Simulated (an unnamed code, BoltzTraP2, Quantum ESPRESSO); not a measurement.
# Quantum ESPRESSO and the unnamed code on the carriers of NiO2, part 3 of 4

How far can the band-edge numbers of NiO2 be trusted? Compute them twice, with different programs.

Quantum ESPRESSO 7.5 and the unnamed code; DFT PBEsol, scalar-relativistic, plane waves, PseudoDojo norm-conserving pseudopotentials.

So far, bulk modulus (GPa): step 6 (deformation potentials, Quantum ESPRESSO) 6.2.

## 7. Zone-centre phonons and dielectric response, Quantum ESPRESSO

Polar scattering is set by the two dielectric constants and the longitudinal optical modes, which linear response at the zone centre gives.

This step: DFT PBEsol, scalar-relativistic, plane waves, PseudoDojo norm-conserving pseudopotentials (Quantum ESPRESSO 7.5).

The input, ph.in:

```
phonons
 &inputph
    prefix='x',
    outdir='./tmp',
    fildyn='g.dyn',
    tr2_ph=1.0d-16,
    epsil=.true.,
 /
0.000000000 0.000000000 0.000000000
```

The input, scf.in:

```
 &control
    calculation='scf',
    prefix='x',
    outdir='./tmp',
    pseudo_dir='./pseudo',
    tprnfor=.true.,
    tstress=.true.,
 /
 &system
    ibrav=0,
    nat=3,
    ntyp=2,
    ecutwfc=98.0,
    occupations='fixed',
    nbnd=17,
 /
 &electrons
    conv_thr=1.0d-12,
    mixing_beta=0.7,
    electron_maxstep=100,
 /
ATOMIC_SPECIES
 Ni     58.6934  Ni.upf
 O      15.9990  O.upf
CELL_PARAMETERS angstrom
     2.785240992    0.000000000    0.000000000
    -1.392620497    2.412089455    0.000000000
     0.000000000    0.000000000    4.777265325
ATOMIC_POSITIONS crystal
 Ni     0.000000000   0.000000000   0.500000000
 O      0.666666667   0.333333333   0.694833100
 O      0.333333333   0.666666667   0.305166900
K_POINTS automatic
 12 12 6 0 0 0
```

Started as:

```sh
$ OMP_NUM_THREADS=1 mpirun -n 4 ph.x -nk 4 -in ph.in > ph.out
```

Output:

```text
[banner, memory and clock lines left out]
Program PHONON v.7.5

     ./tmp/x.save/

     IMPORTANT: XC functional enforced from input :
     Exchange-correlation= PBESOL
                           (   1   4  10   8   0   0   0)
     Any further DFT definition will be discarded
     Please, verify this is what you really want

     G-vector sticks info

     Reading collected, re-writing distributed wavefunctions in ./tmp/

     Number and degeneracy of irreps per q-point
       N         xq(1)         xq(2)         xq(3)   N irreps
       1   0.000000000   0.000000000   0.000000000       6
        1   2   1   1   2   2

     Calculation of q =    0.0000000   0.0000000   0.0000000

     phonons

     bravais-lattice index     =            0
     lattice parameter (alat)  =       5.2633  a.u.
     unit-cell volume          =     216.5869 (a.u.)^3
     number of atoms/cell      =            3
     number of atomic types    =            2
     kinetic-energy cut-off    =      98.0000  Ry
     charge density cut-off    =     392.0000  Ry
     convergence threshold     =      1.0E-16
     beta                      =       0.7000
     number of iterations used =            4
     Exchange-correlation= PBESOL
                           (   1   4  10   8   0   0   0)

     celldm(1)=    5.26334  celldm(2)=    0.00000  celldm(3)=    0.00000
     celldm(4)=    0.00000  celldm(5)=    0.00000  celldm(6)=    0.00000

     crystal axes: (cart. coord. in units of alat)
               a(1) = (  1.0000  0.0000  0.0000 )
               a(2) = ( -0.5000  0.8660  0.0000 )
               a(3) = (  0.0000  0.0000  1.7152 )

     reciprocal axes: (cart. coord. in units 2 pi/alat)
               b(1) = (  1.0000  0.5774 -0.0000 )
               b(2) = (  0.0000  1.1547  0.0000 )
               b(3) = (  0.0000 -0.0000  0.5830 )

     Atoms inside the unit cell:

     Cartesian axes

     site n.  atom      mass           positions (alat units)
        1  Ni     58.6934   tau(    1) = (    0.00000    0.00000    0.85760  )
        2  O      15.9990   tau(    2) = (    0.50000    0.28868    1.19178  )
        3  O      15.9990   tau(    3) = (   -0.00000    0.57735    0.52342  )

     Computing dynamical matrix for
                    q = (   0.0000000   0.0000000   0.0000000 )

     13 Sym.Ops. (with q -> -q+G )

     G cutoff =  275.0740  (  28413 G-vectors)     FFT grid: ( 36, 36, 60)
     number of k points=   100

     PseudoPot. # 1 for Ni read from file:
     ./pseudo/Ni.upf
     Pseudo is Norm-conserving + core correction, Zval = 18.0
     Using radial grid of 1356 points,  6 beta functions with:
                l(1) =   0
                l(2) =   0
                l(3) =   1
                l(4) =   1
                l(5) =   2
                l(6) =   2

     PseudoPot. # 2 for O  read from file:
     ./pseudo/O.upf
     Pseudo is Norm-conserving + core correction, Zval =  6.0
     Using radial grid of  936 points,  5 beta functions with:
                l(1) =   0
                l(2) =   0
                l(3) =   1
                l(4) =   1
                l(5) =   2

     Mode symmetry, D_3d (-3m)  point group:

     Electric field:
     Dielectric constant
     Born effective charges as d Force / d E

     Atomic displacements:
     There are    6 irreducible representations

     Representation     1      1 modes -  To be done

     Representation     2      2 modes -  To be done

     Representation     3      1 modes -  To be done

     Representation     4      1 modes -  To be done

     Representation     5      2 modes -  To be done

     Representation     6      2 modes -  To be done

     Alpha used in Ewald sum =   2.8000

     Electric Fields Calculation

      thresh= 1.000E-02 alpha_mix =  0.700 |ddv_scf|^2 =  1.576E-05

      thresh= 3.970E-04 alpha_mix =  0.700 |ddv_scf|^2 =  3.352E-04

      thresh= 1.831E-03 alpha_mix =  0.700 |ddv_scf|^2 =  6.234E-07

      thresh= 7.896E-05 alpha_mix =  0.700 |ddv_scf|^2 =  3.916E-08

      thresh= 1.979E-05 alpha_mix =  0.700 |ddv_scf|^2 =  9.459E-10

      thresh= 3.076E-06 alpha_mix =  0.700 |ddv_scf|^2 =  9.228E-12

      thresh= 3.038E-07 alpha_mix =  0.700 |ddv_scf|^2 =  7.750E-15

      thresh= 8.803E-09 alpha_mix =  0.700 |ddv_scf|^2 =  2.775E-15

      thresh= 5.267E-09 alpha_mix =  0.700 |ddv_scf|^2 =  3.934E-16

      thresh= 1.983E-09 alpha_mix =  0.700 |ddv_scf|^2 =  6.843E-18

     End of electric fields calculation

          Dielectric constant in cartesian axis

          (      14.619397962       0.000000006       0.000000000 )
          (       0.000000006      14.619397959      -0.000000000 )
          (       0.000000000       0.000000000       3.494540523 )

          Effective charges (d Force / dE) in cartesian axis without acoustic sum rule applied (asr)

           atom    1  Ni    Mean Z*:        2.57130
      Ex  (        3.62086       -0.00000        0.00000 )
      Ey  (       -0.00000        3.62086       -0.00000 )
      Ez  (        0.00000        0.00000        0.47219 )
           atom    2  O     Mean Z*:       -1.28544
      Ex  (       -1.81020       -0.00000        0.00000 )
      Ey  (       -0.00000       -1.81020       -0.00000 )
      Ez  (       -0.00000        0.00000       -0.23593 )
           atom    3  O     Mean Z*:       -1.28544
      Ex  (       -1.81020       -0.00000        0.00000 )
      Ey  (       -0.00000       -1.81020       -0.00000 )
      Ez  (       -0.00000       -0.00000       -0.23593 )

          Effective charges Sum: Mean:        0.00042
              0.00045       -0.00000       -0.00000
             -0.00000        0.00045        0.00000
              0.00000       -0.00000        0.00034

          Effective charges (d Force / dE) in cartesian axis with asr applied:
           atom    1  Ni    Mean Z*:        2.57117
      E*x (        3.62071       -0.00000        0.00000 )
      E*y (       -0.00000        3.62071       -0.00000 )
      E*z (        0.00000       -0.00000        0.47208 )
           atom    2  O     Mean Z*:       -1.28558
      E*x (       -1.81035        0.00000        0.00000 )
      E*y (        0.00000       -1.81035        0.00000 )
      E*z (       -0.00000        0.00000       -0.23604 )
           atom    3  O     Mean Z*:       -1.28558
      E*x (       -1.81035        0.00000        0.00000 )
      E*y (        0.00000       -1.81035        0.00000 )
      E*z (       -0.00000       -0.00000       -0.23604 )

     Representation #   1 mode #   1

     Self-consistent Calculation

      thresh= 1.000E-02 alpha_mix =  0.700 |ddv_scf|^2 =  6.512E-05

      thresh= 8.070E-04 alpha_mix =  0.700 |ddv_scf|^2 =  4.123E-04

      thresh= 2.030E-03 alpha_mix =  0.700 |ddv_scf|^2 =  8.113E-05

      thresh= 9.007E-04 alpha_mix =  0.700 |ddv_scf|^2 =  7.425E-09

      thresh= 8.617E-06 alpha_mix =  0.700 |ddv_scf|^2 =  5.015E-10

      thresh= 2.239E-06 alpha_mix =  0.700 |ddv_scf|^2 =  2.750E-11

[...]
End of self-consistent calculation

     Convergence has been achieved

     Representation #   2 modes #   2   3

     Self-consistent Calculation

[...]
End of self-consistent calculation

     Convergence has been achieved

     Representation #   3 mode #   4

     Self-consistent Calculation

[...]
End of self-consistent calculation

     Convergence has been achieved

     Representation #   4 mode #   5

     Self-consistent Calculation

[...]
End of self-consistent calculation

     Convergence has been achieved

     Representation #   5 modes #   6   7

     Self-consistent Calculation

[...]
End of self-consistent calculation

     Convergence has been achieved

     Representation #   6 modes #   8   9

     Self-consistent Calculation

      thresh= 1.000E-02 alpha_mix =  0.700 |ddv_scf|^2 =  1.435E-05

      thresh= 3.789E-04 alpha_mix =  0.700 |ddv_scf|^2 =  3.606E-07

      thresh= 6.005E-05 alpha_mix =  0.700 |ddv_scf|^2 =  6.305E-10

      thresh= 2.511E-06 alpha_mix =  0.700 |ddv_scf|^2 =  3.083E-11

      thresh= 5.553E-07 alpha_mix =  0.700 |ddv_scf|^2 =  4.814E-13

      thresh= 6.938E-08 alpha_mix =  0.700 |ddv_scf|^2 =  2.970E-15

      thresh= 5.450E-09 alpha_mix =  0.700 |ddv_scf|^2 =  2.154E-16

      thresh= 1.468E-09 alpha_mix =  0.700 |ddv_scf|^2 =  1.451E-18

     End of self-consistent calculation

     Convergence has been achieved

     Number of q in the star =    1
     List of q in the star:
          1   0.000000000   0.000000000   0.000000000

          Dielectric constant in cartesian axis

          (      14.619397962       0.000000006       0.000000000 )
          (       0.000000006      14.619397959      -0.000000000 )
          (       0.000000000       0.000000000       3.494540523 )

          Effective charges (d Force / dE) in cartesian axis without acoustic sum rule applied (asr)

           atom    1  Ni    Mean Z*:        2.57130
      Ex  (        3.62086       -0.00000        0.00000 )
      Ey  (       -0.00000        3.62086       -0.00000 )
      Ez  (        0.00000        0.00000        0.47219 )
           atom    2  O     Mean Z*:       -1.28544
      Ex  (       -1.81020       -0.00000        0.00000 )
      Ey  (       -0.00000       -1.81020       -0.00000 )
      Ez  (       -0.00000        0.00000       -0.23593 )
           atom    3  O     Mean Z*:       -1.28544
      Ex  (       -1.81020       -0.00000        0.00000 )
      Ey  (       -0.00000       -1.81020       -0.00000 )
      Ez  (       -0.00000       -0.00000       -0.23593 )

          Effective charges Sum: Mean:        0.00042
              0.00045       -0.00000       -0.00000
             -0.00000        0.00045        0.00000
              0.00000       -0.00000        0.00034

          Effective charges (d Force / dE) in cartesian axis with asr applied:
           atom    1  Ni    Mean Z*:        2.57117
      E*x (        3.62071       -0.00000        0.00000 )
      E*y (       -0.00000        3.62071       -0.00000 )
      E*z (        0.00000       -0.00000        0.47208 )
           atom    2  O     Mean Z*:       -1.28558
      E*x (       -1.81035        0.00000        0.00000 )
      E*y (        0.00000       -1.81035        0.00000 )
      E*z (       -0.00000        0.00000       -0.23604 )
           atom    3  O     Mean Z*:       -1.28558
      E*x (       -1.81035        0.00000        0.00000 )
      E*y (        0.00000       -1.81035        0.00000 )
      E*z (       -0.00000       -0.00000       -0.23604 )

     Diagonalizing the dynamical matrix

     q = (    0.000000000   0.000000000   0.000000000 )

 **************************************************************************
     freq (    1) =      -0.592296 [THz] =     -19.756869 [cm-1]
     freq (    2) =      -0.529575 [THz] =     -17.664704 [cm-1]
     freq (    3) =      -0.529575 [THz] =     -17.664704 [cm-1]
     freq (    4) =      14.834773 [THz] =     494.834763 [cm-1]
     freq (    5) =      14.834773 [THz] =     494.834763 [cm-1]
     freq (    6) =      17.141383 [THz] =     571.774998 [cm-1]
     freq (    7) =      17.345736 [THz] =     578.591478 [cm-1]
     freq (    8) =      17.345736 [THz] =     578.591478 [cm-1]
     freq (    9) =      19.498188 [THz] =     650.389546 [cm-1]
 **************************************************************************

     Mode symmetry, D_3d (-3m)  point group:

     freq (   1-   1) =        -19.8  [cm-1]   --> A_2u L_2'       I
     freq (   2-   3) =        -17.7  [cm-1]   --> E_u  L_3'       I
     freq (   4-   5) =        494.8  [cm-1]   --> E_g  L_3        R
     freq (   6-   6) =        571.8  [cm-1]   --> A_1g L_1        R
     freq (   7-   8) =        578.6  [cm-1]   --> E_u  L_3'       I
     freq (   9-   9) =        650.4  [cm-1]   --> A_2u L_2'       I
```

ε∞:

```
14.62  0.00  0.00
 0.00 14.62  0.00
 0.00  0.00  3.49
```

Born charge (rows field, columns displacement), before the sum rule (e), principal values of the symmetric part by kind of site:

| atom | atoms with these values | low | middle | high | mean |
| --- | --- | --- | --- | --- | --- |
| Ni1 | 1 | 0.47 | 3.62 | 3.62 | 2.57 |
| O2 | 2 | -1.81 | -1.81 | -0.24 | -1.29 |

In full for Ni1:

```
3.62 0.00 0.00
0.00 3.62 0.00
0.00 0.00 0.47
```

Normalised displacements of the dynamical-matrix file; no sum rule. The modes at Γ (shares of kinetic energy by element, %) (negative means imaginary):

| mode | frequency (cm⁻¹) | symmetry | Ni % | O % |
| --- | --- | --- | --- | --- |
| 1 | -19.8 | A_2u L_2' I | 65 | 35 |
| 2 | -17.7 | E_u L_3' I | 65 | 35 |
| 3 | -17.7 | E_u L_3' I | 65 | 35 |
| 4 | 494.8 | E_g L_3 R | 0 | 100 |
| 5 | 494.8 | E_g L_3 R | 0 | 100 |
| 6 | 571.8 | A_1g L_1 R | 0 | 100 |
| 7 | 578.6 | E_u L_3' I | 35 | 65 |
| 8 | 578.6 | E_u L_3' I | 35 | 65 |
| 9 | 650.4 | A_2u L_2' I | 35 | 65 |

Displacements in mode 1 (-19.8 cm⁻¹), the largest set to 1:
```
Ni1  0.00  0.00 -1.00
O2   0.00  0.00 -1.00
O3   0.00  0.00 -1.00
```

Displacements in mode 3 (-17.7 cm⁻¹), the largest set to 1:
```
Ni1 -0.77  1.00  0.00
O2  -0.77  1.00  0.00
O3  -0.77  1.00  0.00
```

The three lowest modes stand at up to 20 cm⁻¹ in size, where pure translations would give zero.

## 8. Modes, infrared intensities and the static constant, Quantum ESPRESSO

The dynamical matrix is diagonalised with the sum rule, and the modes' dipoles give the ionic part of the static constant.

The input, dynmat.in:

```
 &input
    fildyn='g.dyn',
    asr='simple',
    fileig='dynmat.eig',
    lperm=.true.,
 /
```

Started as:

```sh
$ dynmat.x -in dynmat.in > dynmat.out
```

Output:

```text
[banner, memory and clock lines left out]
Program DYNMAT v.7.5

     Reading Dynamical Matrix from file g.dyn
     ...Force constants read
     ...epsilon and Z* read
     A direction for q was not specified:TO-LO splitting will be absent

     Polarizability (A^3 units)
     multiply by 0.232358 for Clausius-Mossotti correction
        34.784327    0.000000    0.000000
         0.000000   34.784327    0.000000
         0.000000   -0.000000    6.371127

     IR activities are in (D/A)^2/amu units

# mode   [cm-1]    [THz]      IR
    1     -0.00   -0.0000    0.0000
    2      0.00    0.0000    0.0000
    3      0.00    0.0000    0.0000
    4    494.70   14.8308    0.0000
    5    494.70   14.8308    0.0000
    6    571.82   17.1426    0.0000
    7    578.69   17.3486   14.6053
    8    578.69   17.3486   14.6053
    9    650.57   19.5036    0.2483

Electronic dielectric permittivity tensor (relative, adimensional)
        14.619398    0.000000    0.000000
         0.000000   14.619398    0.000000
         0.000000   -0.000000    3.494541

 ... with zone-center polar mode contributions
        17.517674    0.000000   -0.000000
         0.000000   17.517674    0.000000
        -0.000000    0.000000    3.533524

0    -0.000000   0.000000   )
 (  0.614929   0.000000     0.239108   0.000000    -0.000000   0.000000   )
 (  0.614929   0.000000     0.239108   0.000000     0.000000   0.000000   )
     freq (    9) =      19.503568 [THz] =     650.569018 [cm-1]
 (  0.000000   0.000000     0.000000   0.000000    -0.359694   0.000000   )
 ( -0.000000   0.000000    -0.000000   0.000000     0.659780   0.000000   )
 ( -0.000000   0.000000    -0.000000   0.000000     0.659780   0.000000   )
 **************************************************************************
```

Unit eigenvectors of the mass-weighted matrix after the sum rule; no LO-TO term. Modes at Γ, with each element's share of the kinetic energy:

| mode | frequency (cm⁻¹) | symmetry | Ni % | O % |
| --- | --- | --- | --- | --- |
| 1 | 0.0 | A_2u L_2' I | 65 | 35 |
| 2 | 0.0 | E_u L_3' I | 65 | 35 |
| 3 | 0.0 | E_u L_3' I | 65 | 35 |
| 4 | 494.7 | E_g L_3 R | 0 | 100 |
| 5 | 494.7 | E_g L_3 R | 0 | 100 |
| 6 | 571.8 | A_1g L_1 R | 0 | 100 |
| 7 | 578.7 | E_u L_3' I | 35 | 65 |
| 8 | 578.7 | E_u L_3' I | 35 | 65 |
| 9 | 650.6 | A_2u L_2' I | 35 | 65 |

Displacements in mode 5 (494.7 cm⁻¹), the largest set to 1:
```
Ni1  0.00  0.00  0.00
O2   0.44  1.00  0.00
O3  -0.44 -1.00  0.00
```

Displacements in mode 9 (650.6 cm⁻¹), the largest set to 1:
```
Ni1  0.00  0.00  0.55
O2   0.00  0.00 -1.00
O3   0.00  0.00 -1.00
```

Each mode apart, no LO-TO term. Infrared lines, with heights relative to the strongest:

| position (cm⁻¹) | lines merged | label | IR intensity, relative |
| --- | --- | --- | --- |
| 495 | 2 | E_g L_3 R | 0.0 |
| 572 | 1 | A_1g L_1 R | 0.0 |
| 579 | 2 | E_u L_3' I | 100 |
| 651 | 1 | A_2u L_2' I | 0.9 |

ε₀ (ions relaxed, fixed cell):

```
17.52  0.00  0.00
 0.00 17.52  0.00
 0.00  0.00  3.53
```

The highest mode in this list at Γ, 650.6 cm⁻¹, has its largest share on O (65 % of the kinetic energy). The strongest infrared line lies at 579 cm⁻¹ (E_u L_3' I).

[end of part 3 of 4]

[Launcher and loader lines and one remark on files are left out of these logs.]

[Logs are printed without paths, hosts, clocks, repeated set-up lines and the standing remarks that a program may print on its own settings, such as how far it seeks lower states.]

[Hosts, paths, dates, database ids (printed as entryN), source tags and the programs' standing remarks are cut or masked in the printed files.]
